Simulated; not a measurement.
# V_Mg (−1) in a 72-atom cell of MgH2 (P4_2/mnm)

Wanted: the geometry of V_Mg at charge −1 in MgH2 (P4_2/mnm), and the states that it brings. We take a cell of 72 host atoms with 1 Mg taken out.

Main program and level: unnamed code; plane-wave PAW DFT, PBEsol; relaxation and single points of a defect supercell at fixed charge in a uniform background.

## (1) Set-up

The cell holds 71 atoms: 23 Mg and 48 H. Cell: a = 8.954 Å, b = 8.954 Å, c = 9.023 Å, α = 90.0°, β = 90.0°, γ = 90.0°. It derives from MgH2 (space group P4_2/mnm). Nearest the centre at fractional (0.500, 0.500, 0.667): H15 at 1.93 Å, H70 at 1.93 Å, H48 at 1.95 Å, H28 at 1.95 Å, H54 at 1.95 Å, H34 at 1.95 Å, Mg62 at 3.01 Å, Mg56 at 3.01 Å. The cell carries charge −1.

Known beforehand: the electronic dielectric constant, (4.16, 4.16, 4.21), and the static one, (11.89, 11.89, 8.50), from a response run on this crystal (DFPT, PBEsol) at that run's own cell.

The cell's shortest repeat is 9.0 Å.

Spin is on, and the cell's moment is fixed at 1 μB.

## (2) Relaxation, PBEsol

Each atom starts 0.05 Å or so off its site in a random direction: a symmetric start keeps its symmetry, and would miss off-centre moves and Jahn–Teller distortions. Forces are taken at one point at (¼, ¼, ¼). The cell holds 1 electron more than the neutral one, with a uniform background that keeps it neutral on the whole. The electron count is odd, so at least one spin is unpaired; this run locks the moment at 1 μB.

Contents of qm1_M1.relax/input.yaml:

```yaml
crystal:
  lattice:
    - [8.95437031, 0.0, 0.0]
    - [0.0, 8.95437031, 0.0]
    - [0.0, 0.0, 9.0232221]
  atoms:
    - { symbol: Mg, position: [0.25, 0.25, 0.16666667] }
    - { symbol: Mg, position: [0.0, 0.0, 0.0] }
    - { symbol: H, position: [0.34777188, 0.34777188, 0.0] }
    - { symbol: H, position: [0.40222812, 0.09777188, 0.16666667] }
    - { symbol: H, position: [0.15222812, 0.15222812, 0.0] }
    - { symbol: H, position: [0.09777188, 0.40222812, 0.16666667] }
    - { symbol: Mg, position: [0.25, 0.25, 0.5] }
    - { symbol: Mg, position: [0.0, 0.0, 0.33333333] }
    - { symbol: H, position: [0.34777188, 0.34777188, 0.33333333] }
    - { symbol: H, position: [0.40222812, 0.09777188, 0.5] }
    - { symbol: H, position: [0.15222812, 0.15222812, 0.33333333] }
    - { symbol: H, position: [0.09777188, 0.40222812, 0.5] }
    - { symbol: Mg, position: [0.25, 0.25, 0.83333333] }
    - { symbol: Mg, position: [0.0, 0.0, 0.66666667] }
    - { symbol: H, position: [0.34777188, 0.34777188, 0.66666667] }
    - { symbol: H, position: [0.40222812, 0.09777188, 0.83333333] }
    - { symbol: H, position: [0.15222812, 0.15222812, 0.66666667] }
    - { symbol: H, position: [0.09777188, 0.40222812, 0.83333333] }
    - { symbol: Mg, position: [0.25, 0.75, 0.16666667] }
    - { symbol: Mg, position: [0.0, 0.5, 0.0] }
    - { symbol: H, position: [0.34777188, 0.84777188, 0.0] }
    - { symbol: H, position: [0.40222812, 0.59777188, 0.16666667] }
    - { symbol: H, position: [0.15222812, 0.65222812, 0.0] }
    - { symbol: H, position: [0.09777188, 0.90222812, 0.16666667] }
    - { symbol: Mg, position: [0.25, 0.75, 0.5] }
    - { symbol: Mg, position: [0.0, 0.5, 0.33333333] }
    - { symbol: H, position: [0.34777188, 0.84777188, 0.33333333] }
    - { symbol: H, position: [0.40222812, 0.59777188, 0.5] }
    - { symbol: H, position: [0.15222812, 0.65222812, 0.33333333] }
    - { symbol: H, position: [0.09777188, 0.90222812, 0.5] }
    - { symbol: Mg, position: [0.25, 0.75, 0.83333333] }
    - { symbol: Mg, position: [0.0, 0.5, 0.66666667] }
    - { symbol: H, position: [0.34777188, 0.84777188, 0.66666667] }
    - { symbol: H, position: [0.40222812, 0.59777188, 0.83333333] }
    - { symbol: H, position: [0.15222812, 0.65222812, 0.66666667] }
    - { symbol: H, position: [0.09777188, 0.90222812, 0.83333333] }
    - { symbol: Mg, position: [0.75, 0.25, 0.16666667] }
    - { symbol: Mg, position: [0.5, 0.0, 0.0] }
    - { symbol: H, position: [0.84777188, 0.34777188, 0.0] }
    - { symbol: H, position: [0.90222812, 0.09777188, 0.16666667] }
    - { symbol: H, position: [0.65222812, 0.15222812, 0.0] }
    - { symbol: H, position: [0.59777188, 0.40222812, 0.16666667] }
    - { symbol: Mg, position: [0.75, 0.25, 0.5] }
    - { symbol: Mg, position: [0.5, 0.0, 0.33333333] }
    - { symbol: H, position: [0.84777188, 0.34777188, 0.33333333] }
    - { symbol: H, position: [0.90222812, 0.09777188, 0.5] }
    - { symbol: H, position: [0.65222812, 0.15222812, 0.33333333] }
    - { symbol: H, position: [0.59777188, 0.40222812, 0.5] }
    - { symbol: Mg, position: [0.75, 0.25, 0.83333333] }
    - { symbol: Mg, position: [0.5, 0.0, 0.66666667] }
    - { symbol: H, position: [0.84777188, 0.34777188, 0.66666667] }
    - { symbol: H, position: [0.90222812, 0.09777188, 0.83333333] }
    - { symbol: H, position: [0.65222812, 0.15222812, 0.66666667] }
    - { symbol: H, position: [0.59777188, 0.40222812, 0.83333333] }
    - { symbol: Mg, position: [0.75, 0.75, 0.16666667] }
    - { symbol: Mg, position: [0.5, 0.5, 0.0] }
    - { symbol: H, position: [0.84777188, 0.84777188, 0.0] }
    - { symbol: H, position: [0.90222812, 0.59777188, 0.16666667] }
    - { symbol: H, position: [0.65222812, 0.65222812, 0.0] }
    - { symbol: H, position: [0.59777188, 0.90222812, 0.16666667] }
    - { symbol: Mg, position: [0.75, 0.75, 0.5] }
    - { symbol: Mg, position: [0.5, 0.5, 0.33333333] }
    - { symbol: H, position: [0.84777188, 0.84777188, 0.33333333] }
    - { symbol: H, position: [0.90222812, 0.59777188, 0.5] }
    - { symbol: H, position: [0.65222812, 0.65222812, 0.33333333] }
    - { symbol: H, position: [0.59777188, 0.90222812, 0.5] }
    - { symbol: Mg, position: [0.75, 0.75, 0.83333333] }
    - { symbol: H, position: [0.84777188, 0.84777188, 0.66666667] }
    - { symbol: H, position: [0.90222812, 0.59777188, 0.83333333] }
    - { symbol: H, position: [0.65222812, 0.65222812, 0.66666667] }
    - { symbol: H, position: [0.59777188, 0.90222812, 0.83333333] }
  host:
    repeats: [2, 2, 3]
    atoms:
      - { symbol: Mg, position: [0.5, 0.5, 0.5] }
      - { symbol: Mg, position: [0.0, 0.0, 0.0] }
      - { symbol: H, position: [0.69554375, 0.69554375, 0.0] }
      - { symbol: H, position: [0.80445625, 0.19554375, 0.5] }
      - { symbol: H, position: [0.30445625, 0.30445625, 0.0] }
      - { symbol: H, position: [0.19554375, 0.80445625, 0.5] }
total_charge: -1
basis:
  ecutwfc: 420
  xc_grid: 2
hamiltonian:
  xc: pbesol
kpoints:
  mp_grid: { grid: [1, 1, 1], shift: [0.25, 0.25, 0.25] }
magnetization:
  spin_polarized: true
  initial_magnetization: 1
  spin_locking: { lock_magnetization: hard }
scf:
  occupations: { method: fixed }
  max_iter: 80
output:
  forces: true
  charged_corrections:
    epsilon: [4.16, 4.16, 4.21]
    static_epsilon: [11.89, 11.89, 8.5]
    defect_position: [0.5, 0.5, 0.666667]
relax:
  f_tol: 0.02
  max_steps: 80
  random_displacement: { amplitude: 0.05, seed: 433 }
checkpoint:
  write: "../qm1_M1.relax.run"
  compress: false
  write_wavefunctions: true
  write_every: 100000
```

On the command line:

```
dft run input.yaml --threads 4 --pin off --max-ram 7536MiB --backend cpu --events-out ev --progress --plain --runs-dir out
```

Numbers of over 12 decimals in the logs are rounded to 6 here.

The log of the run:

```text
[... repeated set-up lines and file paths are left out, and long positions are rounded to six places ...]
Engine: dft, aarch64-unknown-linux-gnu
Pseudopotentials: kind: paw
Pseudopotential: Mg, paw, valence charge 10, recommended cutoff 420 eV (normal), Mg.paw
Pseudopotential: H, paw, valence charge 1, recommended cutoff 420 eV (normal), H.paw
Functional definition: PBEsol
  exchange = pbesol_x
  correlation = pbesol_c
Crystal: 71 atoms, lattice volume = 723.489 Å³
Basis set: ecut = 420 eV, 14111 PW (Γ), exchange–correlation on 120×120×128 points (8 copies of the dense FFT grid, shifted against one another)
Bands: 211, of which v1, the nominal top of the filled ones, is band 140 counted from 1 (139 counted from 0)
Symmetry: 1 space group operations
k-points: 1
Non-local potential: Mg, projectors of the file, l = 0: 3, l = 1: 2, l = 2: 1
Non-local potential: H, projectors of the file, l = 0: 2, l = 1: 1
PAW form: soft (Blöchl's): semilocal exchange-correlation on the pseudo side does not see the compensation charge
PAW frozen core: Mg, regenerated for the run's functional, and the local potential with it (the file was generated under x = pbe(κ = 0.804, μ = 0.219515), c = pbe(β = 0.066725))
PAW one-centre angular grid: Mg, 110 points (default); XC on 64 Gauss nodes
PAW one-centre angular grid: H, 110 points (default); XC on 64 Gauss nodes
Initial density: superposition of atomic densities (chi_scale 0.1, normalization cell, long waves kept (reshape's long-wave potential 0.03 eV rms))
Starting moments: Σ|m| = 1 μB on 71 of 71 sites
Initial wavefunctions: pseudopotential atomic-orbital guess
Functional: x = pbesol(κ = 0.804, μ = 0.123457), c = pbesol(β = 0.046)
SCF iter   1: F=—  HF=-44748.797558 eV  |F-HF|=—  |Δ(HF+E_count)|=         —  Δρ=4.12e-2 (↑4.12e-2 ↓3.96e-2)  dr2=4.25e1  dr2_m=8.21e-2  M=1.000 μB ∫|m|=1.026 μB  β_m=0.30  ethr=3.10e-3  ⟨swp⟩=5.0  Hψ=1162  notcnv=0  defer=136
preconditioner: auto → Resta (q_TF=auto, 2.328 Å⁻¹)  ε∞=2.5  [insulator: Δε(μ)=0.266 eV  Ē_g=11.156 eV  n_scr=170 (ndim 8)  ℏωp=13.5 eV  f_vac=0.000  ε∞_Penn≈2.5]
spin=Collinear: Resta preconditioning applied to the charge; magnetization (m = ρ↑ − ρ↓) channel mixes plain (no charge-response kernel on spin).
SCF iter   2: F=—  HF=-44739.879865 eV  |F-HF|=—  |Δ(HF+E_count)|=    8.92e0  Δρ=2.74e-2 (↑2.74e-2 ↓2.63e-2)  dr2=1.98e1  dr2_m=3.72e-2  M=1.000 μB ∫|m|=1.043 μB  β_m=0.61  ethr=3.10e-3  ⟨swp⟩=3.0  Hψ=608  notcnv=0  defer=135
SCF iter   3: F=—  HF=-44732.409774 eV  |F-HF|=—  |Δ(HF+E_count)|=    7.47e0  Δρ=6.65e-3 (↑2.73e-3 ↓6.65e-3)  dr2=9.37e-1  dr2_m=5.22e-2  M=1.000 μB ∫|m|=1.065 μB  β_m=0.59  ethr=3.10e-3  ⟨swp⟩=3.5  Hψ=467  notcnv=0  defer=137
SCF iter   4: F=—  HF=-44732.364365 eV  |F-HF|=—  |Δ(HF+E_count)|=   4.54e-2  Δρ=3.67e-3 (↑1.75e-3 ↓3.67e-3)  dr2=2.74e-1  dr2_m=1.50e-2  M=1.000 μB ∫|m|=1.049 μB  β_m=0.57  ethr=3.36e-4  ⟨swp⟩=2.0  Hψ=448  notcnv=0  defer=138
SCF iter   5: F=—  HF=-44732.361649 eV  |F-HF|=—  |Δ(HF+E_count)|=   2.72e-3  Δρ=2.22e-3 (↑8.70e-4 ↓2.22e-3)  dr2=1.08e-1  dr2_m=5.82e-3  M=1.000 μB ∫|m|=1.048 μB  β_m=0.51  ethr=9.81e-5  ⟨swp⟩=2.0  Hψ=317  notcnv=0  defer=139
SCF iter   6: F=—  HF=-44732.353952 eV  |F-HF|=—  |Δ(HF+E_count)|=   7.70e-3  Δρ=1.23e-3 (↑5.01e-4 ↓1.23e-3)  dr2=2.57e-2  dr2_m=2.03e-3  M=1.000 μB ∫|m|=1.051 μB  β_m=0.62  ethr=3.85e-5  ⟨swp⟩=2.0  Hψ=304  notcnv=0  defer=139
SCF iter   7: F=—  HF=-44732.355078 eV  |F-HF|=—  |Δ(HF+E_count)|=   1.13e-3  Δρ=1.74e-3 (↑2.62e-4 ↓1.74e-3)  dr2=5.61e-2  dr2_m=4.56e-3  M=1.000 μB ∫|m|=1.052 μB  β_m=0.47  ethr=9.20e-6  ⟨swp⟩=3.0  Hψ=362  notcnv=0  defer=139
SCF iter   8: F=—  HF=-44732.352941 eV  |F-HF|=—  |Δ(HF+E_count)|=   2.14e-3  Δρ=4.75e-4 (↑1.63e-4 ↓4.75e-4)  dr2=4.64e-3  dr2_m=3.40e-4  M=1.000 μB ∫|m|=1.052 μB  β_m=0.45  ethr=9.20e-6  ⟨swp⟩=2.0  Hψ=368  notcnv=0  defer=139
SCF iter   9: F=—  HF=-44732.352928 eV  |F-HF|=—  |Δ(HF+E_count)|=   1.30e-5  Δρ=4.17e-4 (↑9.25e-5 ↓4.17e-4)  dr2=3.11e-3  dr2_m=3.10e-4  M=1.000 μB ∫|m|=1.053 μB  β_m=0.61  ethr=1.66e-6  ⟨swp⟩=1.5  Hψ=360  notcnv=0  defer=135
SCF iter  10: F=—  HF=-44732.352917 eV  |F-HF|=—  |Δ(HF+E_count)|=   1.16e-5  Δρ=2.16e-4 (↑4.71e-5 ↓2.16e-4)  dr2=8.51e-4  dr2_m=8.25e-5  M=1.000 μB ∫|m|=1.053 μB  β_m=0.57  ethr=1.11e-6  ⟨swp⟩=1.5  Hψ=292  notcnv=0  defer=135
SCF iter  11: F=—  HF=-44732.352928 eV  |F-HF|=—  |Δ(HF+E_count)|=   1.14e-5  Δρ=2.45e-4 (↑3.39e-5 ↓2.45e-4)  dr2=1.11e-3  dr2_m=1.01e-4  M=1.000 μB ∫|m|=1.053 μB  β_m=0.78  ethr=3.05e-7  ⟨swp⟩=1.5  Hψ=289  notcnv=0  defer=135
SCF iter  12: F=—  HF=-44732.352915 eV  |F-HF|=—  |Δ(HF+E_count)|=   1.30e-5  Δρ=1.30e-4 (↑1.23e-5 ↓1.30e-4)  dr2=3.14e-4  dr2_m=2.82e-5  M=1.000 μB ∫|m|=1.053 μB  β_m=0.81  ethr=3.05e-7  ⟨swp⟩=1.5  Hψ=289  notcnv=0  defer=135
SCF iter  13: F=—  HF=-44732.352909 eV  |F-HF|=—  |Δ(HF+E_count)|=   6.45e-6  Δρ=1.30e-5 (↑2.65e-6 ↓1.30e-5)  dr2=3.26e-6  dr2_m=3.00e-7  M=1.000 μB ∫|m|=1.054 μB  β_m=0.74  ethr=3.58e-9  ⟨swp⟩=3.0  Hψ=966  notcnv=0
SCF iter  14: F=—  HF=-44732.352909 eV  |F-HF|=—  |Δ(HF+E_count)|=   6.60e-8  Δρ=5.44e-6 (↑6.95e-7 ↓5.44e-6)  dr2=5.63e-7  dr2_m=5.08e-8  M=1.000 μB ∫|m|=1.054 μB  β_m=0.78  ethr=1.17e-9  ⟨swp⟩=2.5  Hψ=686  notcnv=0
SCF iter  15: F=-44732.352909 eV  HF=-44732.352909 eV  |F-HF|=1.35e-8  |Δ(HF+E_count)|=   1.31e-8  Δρ=9.75e-7 (↑1.63e-7 ↓9.75e-7)  dr2=1.95e-8  dr2_m=1.58e-9  M=1.000 μB ∫|m|=1.054 μB  ethr=2.02e-10  ⟨swp⟩=1.5  Hψ=433  notcnv=0
SCF 1 converged in 15 iterations: F = -44732.352909 eV  dr2 = 1.95e-8
  greatest PAW one-centre occupation: 1.000 electrons in one spin orbital (limit 2), on the Mg atom at site 42 (counted from 0), in its partial waves of l = 0
relax step   1: F+E_penalty+E_count = -44732.35290877 eV  Δ(F+E_penalty+E_count) = +0.000e0 eV  max|allowed force component| = 7.270e-1 eV/Å  Δτ_max = 0.0000 Å  (15 SCF iters, dr2 threshold 1.00e-5 eV, accepted)
[... the SCF cycles and remarks between the steps are left out from here to the last step ...]
relax step   2: F+E_penalty+E_count = -44732.91281922 eV  Δ(F+E_penalty+E_count) = -5.599e-1 eV  max|allowed force component| = 3.322e-1 eV/Å  Δτ_max = 0.1941 Å  (7 SCF iters, dr2 threshold 3.30e-5 eV, accepted)
relax step   3: F+E_penalty+E_count = -44733.01808949 eV  Δ(F+E_penalty+E_count) = -1.053e-1 eV  max|allowed force component| = 1.644e-1 eV/Å  Δτ_max = 0.1121 Å  (9 SCF iters, dr2 threshold 6.90e-6 eV, accepted)
relax step   4: F+E_penalty+E_count = -44733.02834311 eV  Δ(F+E_penalty+E_count) = -1.025e-2 eV  max|allowed force component| = 6.706e-2 eV/Å  Δτ_max = 0.0571 Å  (7 SCF iters, dr2 threshold 5.64e-6 eV, accepted)
relax step   5: F+E_penalty+E_count = -44733.02334813 eV  Δ(F+E_penalty+E_count) = +4.995e-3 eV  max|allowed force component| = 7.634e-2 eV/Å  Δτ_max = 0.2000 Å  (9 SCF iters, dr2 threshold 7.48e-7 eV, rejected (line search))
SCF iter   1: F=—  HF=-44733.056765 eV  |F-HF|=—  |Δ(HF+E_count)|=         —  Δρ=1.98e-3 (↑1.98e-3 ↓1.79e-3)  dr2=7.77e-2  dr2_m=1.70e-3  M=1.000 μB ∫|m|=1.054 μB  β_m=0.30  ethr=2.77e-4  ⟨swp⟩=5.0  Hψ=663  notcnv=0  defer=138
SCF iter   2: F=—  HF=-44733.047296 eV  |F-HF|=—  |Δ(HF+E_count)|=   9.47e-3  Δρ=1.43e-3 (↑1.43e-3 ↓1.20e-3)  dr2=3.68e-2  dr2_m=5.71e-4  M=1.000 μB ∫|m|=1.054 μB  β_m=0.62  ethr=2.78e-5  ⟨swp⟩=1.5  Hψ=439  notcnv=0  defer=138
SCF iter   3: F=—  HF=-44733.038878 eV  |F-HF|=—  |Δ(HF+E_count)|=   8.42e-3  Δρ=4.25e-4 (↑2.06e-4 ↓4.25e-4)  dr2=3.95e-3  dr2_m=2.24e-4  M=1.000 μB ∫|m|=1.055 μB  β_m=0.58  ethr=1.32e-5  ⟨swp⟩=2.0  Hψ=362  notcnv=0  defer=139
SCF iter   4: F=—  HF=-44733.038322 eV  |F-HF|=—  |Δ(HF+E_count)|=   5.56e-4  Δρ=6.16e-5 (↑5.77e-5 ↓6.16e-5)  dr2=1.04e-4  dr2_m=1.35e-6  M=1.000 μB ∫|m|=1.055 μB  β_m=0.60  ethr=1.41e-6  ⟨swp⟩=2.0  Hψ=351  notcnv=0  defer=134
SCF iter   5: F=—  HF=-44733.038313 eV  |F-HF|=—  |Δ(HF+E_count)|=   8.43e-6  Δρ=2.98e-5 (↑2.98e-5 ↓2.88e-5)  dr2=1.79e-5  dr2_m=2.64e-7  M=1.000 μB ∫|m|=1.055 μB  β_m=0.75  ethr=3.72e-8  ⟨swp⟩=2.0  Hψ=367  notcnv=0  defer=134
SCF iter   6: F=—  HF=-44733.038361 eV  |F-HF|=—  |Δ(HF+E_count)|=   4.76e-5  Δρ=2.10e-5 (↑6.75e-6 ↓2.10e-5)  dr2=9.75e-6  dr2_m=5.54e-7  M=1.000 μB ∫|m|=1.055 μB  β_m=0.65  ethr=6.40e-9  ⟨swp⟩=2.0  Hψ=382  notcnv=0  defer=134
SCF iter   7: F=—  HF=-44733.038361 eV  |F-HF|=—  |Δ(HF+E_count)|=   5.10e-7  Δρ=3.95e-6 (↑2.67e-6 ↓3.95e-6)  dr2=3.49e-7  dr2_m=1.23e-8  M=1.000 μB ∫|m|=1.055 μB  β_m=0.68  ethr=3.49e-9  ⟨swp⟩=2.0  Hψ=345  notcnv=0  defer=134
iter 8 did not close the SCF: its close was put off for a magnetic moment that had not settled (scf_convergence_deferred on its scf_iter line)
SCF iter   8: F=-44733.038361 eV  HF=-44733.038361 eV  |F-HF|=1.40e-8  |Δ(HF+E_count)|=   1.14e-7  Δρ=9.71e-7 (↑8.94e-7 ↓9.71e-7)  dr2=2.44e-8  dr2_m=5.09e-10  M=1.000 μB ∫|m|=1.055 μB  β_m=0.78  ethr=3.58e-11  ⟨swp⟩=3.0  Hψ=970  notcnv=0
SCF iter   9: F=-44733.038361 eV  HF=-44733.038361 eV  |F-HF|=5.68e-10  |Δ(HF+E_count)|=   1.87e-8  Δρ=2.57e-7 (↑1.96e-7 ↓2.57e-7)  dr2=1.46e-9  dr2_m=5.41e-11  M=1.000 μB ∫|m|=1.055 μB  ethr=8.73e-12  ⟨swp⟩=2.0  Hψ=815  notcnv=0
SCF 6 converged in 9 iterations: F = -44733.038361 eV  dr2 = 1.46e-9
relax step   6: F+E_penalty+E_count = -44733.03836071 eV  Δ(F+E_penalty+E_count) = -1.002e-2 eV  max|allowed force component| = 1.402e-2 eV/Å  Δτ_max = 0.0634 Å  (9 SCF iters, accepted)
NSCF: frozen V_eff on 1 k-points
the band table was solved once a step of the walk had ended and its energy, with any forces and stress, was formed, with the checks that follow a solve (2107 applications of the Hamiltonian). They found nothing against the state; [...]
SCF converged after 9 iterations
Stability checked in part: among states of this total moment the steps that led to this state did not find it unstable. No probe was made; neither looks for a lower state of another moment (fixed_total_moment; see scf.lower_state_search)
Magnetization: 1.0000 μB (140.0000 up, 139.0000 down)
Absolute magnetization: 1.0545 μB (∫|ρ↑−ρ↓|, with the PAW one-centre terms)
Spin contamination: 0.0023 ħ² per cell (⟨S²⟩ above its minimum at these occupations)
Per-site moments (μB) at R_I (Å): [(0.00041722, 0.792064), (0.0004133, 0.798694), (0.00564272, 0.792064), [... 68 left out ...]
Free energy (F): -44733.038361 eV
Harris-Foulkes:  -44733.038361 eV  (|F-HF|=5.68e-10)
Internal energy: -44733.038361 eV  (E = F + TS)
E sigma→0 (E₀):  -44733.038361 eV
Fermi energy:    1.846040 (↑ 1.840735, ↓ 1.846040) eV
--- Per-component energies (eV) ---
  E_band       = -8663.912814
  E_kinetic    = 2407.914906
  E_local      = -40221.325835  (includes V_loc(G=0)·N_el)
  E_nonlocal   = 2271.038323
  E_hartree    = 14467.642731
  E_xc         = -1095.988172
  E_vxc        = -1424.529801  (∫ρ·V_xc dr)
  E_paw        = -6484.617239  (= ΣΔE_a)
  E_vpaw       = -632.235795  (= ΣTr[D̂ρ^β])
  E_aug_tail   = -0.059976  (compensation charges beyond the density's cutoff)
  E_ewald      = -16078.996930
  E_core_change = 1.353832  (= ΣΔE_core)
  E_smearing   = -0.000000  (= −TS)
  E_closure    = 0.000000  (closes the sum)
  E_deformation_potential = -9.803926  (in the stress; not in F)
  Σ components = -44733.038361   (vs F -44733.038361, Δ=0.00e0)
--- Forces (eV/Å), atoms counted from 1 ---
  atom   1  Mg    -0.00966609    -0.00766412     0.00114181
  atom   2  Mg     0.00213266    -0.00439129    -0.00351930
  [... 12 atoms left out ...]
  atom  15  H      0.00000954     0.00183565     0.00118170
  [... 12 atoms left out ...]
  atom  28  H     -0.00560000     0.00575933     0.01147032
  [... 5 atoms left out ...]
  atom  34  H     -0.01401616     0.00531349    -0.00292055
  atom  35  H     -0.00215482    -0.00313162    -0.00637221
  [... 12 atoms left out ...]
  atom  48  H      0.00991173    -0.00725135     0.00176522
  [... 4 atoms left out ...]
  atom  53  H     -0.00150642    -0.00184861    -0.00030330
  atom  54  H     -0.00102245     0.00043112    -0.00450329
  [... 1 atom left out ...]
  atom  56  Mg     0.00709911    -0.00051539     0.01021226
  [... 5 atoms left out ...]
  atom  62  Mg    -0.00164853    -0.00315257    -0.01383855
  [... 7 atoms left out ...]
  atom  70  H      0.00157128     0.00162408     0.00074010
  [... 1 atom left out ...]
  max |Σ_I F_I| component: 1.80e-5 eV/Å
--- Charged-cell corrections in eV (Makov–Payne, q = -1.000 e, ε = [11.890, 11.890, 8.500]) ---
  F (periodic)     = -44733.038361  (uncorrected; the corrections below are reported, never added to it)
  E_corr1          = +0.211756  (monopole, q²α_M/2ε̄L, of the cell on which ε is isotropic)
  F Makov-Payne    = -44732.826605  (F + E_corr1; no measured alignment; for a localised charge, not one spread in a band: unchecked)
  no potential alignment in this run, which stands beside a crystal: run the host's input off dft write-host-input, and read the two finished runs by dft place-levels (neither reads a slab, a wire or a sheet, whose cell leaves a vacuum)
--- Band table (eV) ---
  k-point 0 ↑: bands = ["-71.7317", "-71.7276", "-71.7065", "-71.7035", [... 203 left out ...] "12.6137", "12.6803", "12.8596", "12.9010"]
  k-point 0 ↓: bands = ["-71.7316", "-71.7274", "-71.7061", "-71.7031", [... 203 left out ...] "12.6240", "12.7015", "12.8908", "12.9273"]
--- Relaxed structure (6 steps of the walk, 5 accepted, 0 SCFs on fresh bases) ---
  F+E_penalty+E_count = -44733.03836071 eV   max|allowed force component| = 1.402e-2 eV/Å
  atoms:
    - { symbol: Mg, position: [0.249972, 0.247839, 0.167296] }
    - { symbol: Mg, position: [-0.001845, 0.000899, 0.000203] }
    [... 12 atoms left out ...]
    - { symbol: H, position: [0.369597, 0.342083, 0.667415] }
    [... 12 atoms left out ...]
    - { symbol: H, position: [0.394016, 0.604494, 0.487663] }
    [... 5 atoms left out ...]
    - { symbol: H, position: [0.396211, 0.605519, 0.845326] }
    - { symbol: H, position: [0.143284, 0.660435, 0.667409] }
    [... 12 atoms left out ...]
    - { symbol: H, position: [0.596381, 0.395298, 0.497040] }
    [... 4 atoms left out ...]
    - { symbol: H, position: [0.656863, 0.144582, 0.667201] }
    - { symbol: H, position: [0.597585, 0.394554, 0.840373] }
    [... 1 atom left out ...]
    - { symbol: Mg, position: [0.496905, 0.502382, -0.008352] }
    [... 5 atoms left out ...]
    - { symbol: Mg, position: [0.497032, 0.502569, 0.342844] }
    [... 7 atoms left out ...]
    - { symbol: H, position: [0.658174, 0.633156, 0.666780] }
    [... 1 atom left out ...]
```

Wall time 78 s (4 threads of Arm Neoverse V1, shared host); peak memory 1.8 GiB.

[end of part 1 of 2]

[Logs are printed without paths, hosts, clocks, repeated set-up lines and the standing remarks that a program may print on its own settings, such as how far it seeks lower states.]

[Hosts, paths, dates, database ids (printed as entryN), source tags and the programs' standing remarks are cut or masked in the printed files.]

[A defect's name tells the site on which it was built; relaxed atoms can leave that site.]

[For some hosts the program warned that the k-mesh of the response run may be too coarse for force constants and the static dielectric constant; such warnings are not shown here.]
